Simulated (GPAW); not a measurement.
# Bands by layer and vacuum level of monolayer T-VS2, part 2 of 2

Wanted: the bands by layer, the work function or ionisation potential, and valence spectra of monolayer T-VS2.

GPAW 26.7.0; DFT, PBEsol, PAW datasets of GPAW, plane waves, scalar-relativistic.

So far, work function, upper face (eV): step 3 (relaxation) 5.63.

## Step 4: Layer-resolved bands, DOS and potential (continued)

Peaks of A(k,E) at the labelled points: for each region the eleven nearest the zero at most, each over 6 % of that point's highest, and the highest may be left out; weight and spread sum the levels within three half widths or 0.3 eV, so near peaks share levels. Peaks of the spectral function, the first 40 of 74 rows:

| point | weight on | E (eV) | A (1/eV) | weight near the peak | rms spread of levels (eV) |
| --- | --- | --- | --- | --- | --- |
| K | total | -4.7 | 13.66 | 6 | 0.079 |
| K | total | -3.16 | 7.195 | 2 | 0.009 |
| K | total | -2.78 | 10.36 | 4 | 0.053 |
| K | total | 0.28 | 3.778 | 1 | 0 |
| K | total | 0.66 | 7.218 | 3 | 0.116 |
| K | total | 0.9 | 4.802 | 3 | 0.116 |
| K | total | 1.22 | 6.97 | 2 | 0 |
| K | total | 2.56 | 7.23 | 4 | 0.135 |
| K | total | 2.82 | 7.211 | 4 | 0.135 |
| K | top | -4.68 | 3.968 | 1.75 | 0.08 |
| K | top | -3.16 | 2.678 | 0.768 | 0.009 |
| K | top | -2.78 | 3.065 | 1.171 | 0.053 |
| K | top | 0.3 | 0.275 | 0.055 | 0 |
| K | top | 0.66 | 1.172 | 0.401 | 0.086 |
| K | top | 1.22 | 1.094 | 0.321 | 0 |
| K | top | 2.56 | 1.828 | 1.007 | 0.135 |
| K | top | 2.82 | 1.795 | 1.007 | 0.135 |
| K | middle | -4.72 | 2.65 | 1.123 | 0.073 |
| K | middle | -2.78 | 2.957 | 1.179 | 0.053 |
| K | middle | 0.28 | 2.42 | 0.663 | 0 |
| K | middle | 0.66 | 3.859 | 1.706 | 0.12 |
| K | middle | 0.9 | 2.946 | 1.706 | 0.12 |
| K | middle | 1.22 | 3.82 | 1.092 | 0 |
| K | middle | 2.56 | 2.407 | 1.343 | 0.134 |
| K | middle | 2.82 | 2.468 | 1.343 | 0.134 |
| Γ | total | -5.18 | 4.729 | 2 | 0.06 |
| Γ | total | -3.08 | 8.046 | 4 | 0.089 |
| Γ | total | -2.92 | 8.084 | 4 | 0.089 |
| Γ | total | -1.8 | 6.504 | 2 | 0.002 |
| Γ | total | -0.52 | 6.894 | 2 | 0 |
| Γ | total | 0.16 | 17.46 | 7 | 0.057 |
| Γ | total | 0.64 | 4.154 | 1 | 0 |
| Γ | top | -5.18 | 1.25 | 0.529 | 0.06 |
| Γ | top | -3.08 | 1.451 | 0.732 | 0.089 |
| Γ | top | -2.92 | 1.513 | 0.732 | 0.089 |
| Γ | top | -1.8 | 1.921 | 0.597 | 0.002 |
| Γ | top | -0.52 | 0.58 | 0.137 | 0 |
| Γ | top | 0.18 | 5.054 | 1.859 | 0.05 |
| Γ | top | 0.64 | 1.064 | 0.248 | 0 |
| Γ | middle | -5.22 | 1.845 | 0.779 | 0.06 |

From the Fermi level. Planar mean, electrostatic potential against z:

z (Å), planar mean, electrostatic potential (eV) and a bar from the least value:
```
      0.0        5.6 ##############################
      0.5        5.6 ##############################
      1.0        5.6 ##############################
      1.5        5.6 ##############################
      2.0        5.6 ##############################
      2.5        5.6 ##############################
      3.0        5.6 ##############################
      3.5        5.6 ##############################
      4.0        5.6 ##############################
      4.5        5.6 ##############################
      5.0        5.6 ##############################
      5.5        5.5 ##############################
      6.0        5.2 #############################
      6.5        3.6 ###########################
      7.0       -3.7 ##################
      7.5      -17.4 
      8.0       -7.3 #############
      8.5       -8.6 ############
      9.0      -13.7 #####
      9.5       -6.4 ##############
     10.0      -10.6 #########
     10.5      -14.9 ###
     11.0       -0.3 ######################
     11.5        4.4 ############################
     12.0        5.4 ##############################
     12.5        5.6 ##############################
     13.0        5.6 ##############################
     13.5        5.6 ##############################
     14.0        5.6 ##############################
     14.5        5.6 ##############################
     15.0        5.6 ##############################
     15.5        5.6 ##############################
     16.0        5.6 ##############################
     16.5        5.6 ##############################
     17.0        5.6 ##############################
     17.5        5.6 ##############################
```

The DOS has structure finer than the step of the table below, so its rows give means over 1 eV, whole bins alone (the curve runs from -15.5 to 5.8 eV). Peaks (eV: height): -12.2: 5.24, -4.7: 4.76, -3.1: 5.09, -2.0: 2.78, -1.5: 2.70, 0.7: 4.43, 3.1: 3.79.

DOS against E, zero at the Fermi level; means over each step:

| E (eV) | DOS (states/eV/cell) |
| --- | --- |
| -15 | 5.0e-5 |
| -14 | 0.412 |
| -13 | 1.40 |
| -12 | 2.19 |
| -11 | 0 |
| -10 | 0 |
| -9 | 0 |
| -8 | 0 |
| -7 | 0 |
| -6 | 0.340 |
| -5 | 2.41 |
| -4 | 2.01 |
| -3 | 3.76 |
| -2 | 2.32 |
| -1 | 1.32 |
| 0 | 1.92 |
| 1 | 3.61 |
| 2 | 1.17 |
| 3 | 2.90 |
| 4 | 0.244 |
| 5 | 0.176 |

Electrostatic potential energy averaged over the atom's compensation charge by atom:

| atom | electrostatic potential energy averaged over the atom's compensation charge (eV) |
| --- | --- |
| S1 | -189 |
| V2 | -75 |
| S3 | -189 |

States with weight above 0.08 nearest the zero at K of the zone, within the window kept, -5.9 to 2.9 eV (levels that the program groups as degenerate share a row):

| E (eV) | weight, total | weight, top | weight, middle | spin |
| --- | --- | --- | --- | --- |
| -3.18 | 1.00 | 0.38 | 0.05 | up |
| -3.16 | 1.00 | 0.39 | 0.05 | down |
| -2.82 | 2.00 | 0.58 | 0.60 | up |
| -2.71 | 2.00 | 0.59 | 0.58 | down |
| 0.28 | 1.00 | 0.06 | 0.66 | up |
| 0.67 | 2.00 | 0.34 | 1.05 | up |
| 0.91 | 1.00 | 0.06 | 0.66 | down |
| 1.23 | 2.00 | 0.32 | 1.09 | down |
| 2.56 | 2.00 | 0.51 | 0.66 | up |
| 2.83 | 2.00 | 0.50 | 0.68 | down |

States with weight above 0.08 nearest the zero at Γ of the zone, within the window kept, -5.9 to 2.9 eV (levels that the program groups as degenerate share a row):

| E (eV) | weight, total | weight, top | weight, middle | spin |
| --- | --- | --- | --- | --- |
| -3.08 | 2.00 | 0.35 | 0.84 | up |
| -2.91 | 2.00 | 0.38 | 0.79 | down |
| -1.79 | 1.00 | 0.30 | 0.18 | up |
| -1.79 | 1.00 | 0.30 | 0.18 | down |
| -0.53 | 2.00 | 0.14 | 1.25 | up |
| 0.08 | 1.00 | 0.25 | 0.21 | up |
| 0.09 | 2.00 | 0.14 | 1.25 | down |
| 0.17 | 2.00 | 0.73 | 0.13 | down |
| 0.22 | 2.00 | 0.73 | 0.13 | up |
| 0.65 | 1.00 | 0.25 | 0.22 | down |

States with weight above 0.08 nearest the zero at M of the zone, within the window kept, -5.9 to 2.9 eV (levels that the program groups as degenerate share a row):

| E (eV) | weight, total | weight, top | weight, middle | spin |
| --- | --- | --- | --- | --- |
| -2.28 | 1.00 | 0.31 | 0.24 | up |
| -2.25 | 1.00 | 0.31 | 0.24 | down |
| -1.46 | 1.00 | 0.33 | 0.12 | down |
| -1.44 | 1.00 | 0.33 | 0.13 | up |
| -0.85 | 1.00 | 0.23 | 0.33 | up |
| -0.35 | 1.00 | 0.22 | 0.34 | down |
| 0.42 | 1.00 | 0.01 | 0.89 | up |
| 0.93 | 1.00 | 0.07 | 0.71 | up |
| 1.06 | 1.00 | 0.02 | 0.88 | down |
| 1.58 | 1.00 | 0.06 | 0.72 | down |

The largest force component on a free atom is 0.008 eV/Å, so the atoms are at rest for these settings too.

## Step 5: Outcome

```json
{
 "work function": "5.63 eV"
}
```

In words: The Fermi level of monolayer T-VS2 lies 5.63 eV below the vacuum. The state is magnetic, reached from one typed start. The structure comes from a computed Materials Project entry, not from a measurement. The in-plane lattice is the parent's, not this functional's own. Small or evenly spaced maxima in the DOS and spectra can be ripples of the k-mesh.

Wall times of the underlying runs (GPAW, PBEsol, VS2, 3 atoms, cutoff 420 eV), all on 4 MPI ranks of Arm Neoverse V1, shared host:

| run | k-mesh | wall time |
| --- | --- | --- |
| SCF | 8×8×8 | 95 s |
| relaxation | 12×12×1 | 2.9 min |
| SCF and bands | 12×12×1 | 1.9 min |

[Logs are printed without paths, hosts, clocks, repeated set-up lines and the standing remarks that a program may print on its own settings, such as how far it seeks lower states.]

[Hosts, paths, dates, database ids (printed as entryN), source tags and the programs' standing remarks are cut or masked in the printed files.]

[Maps of the electrostatic potential energy from the unnamed code leave out the sawtooth potential of an applied field or a dipole correction, so their vacuum need not be flat; work functions include it.]
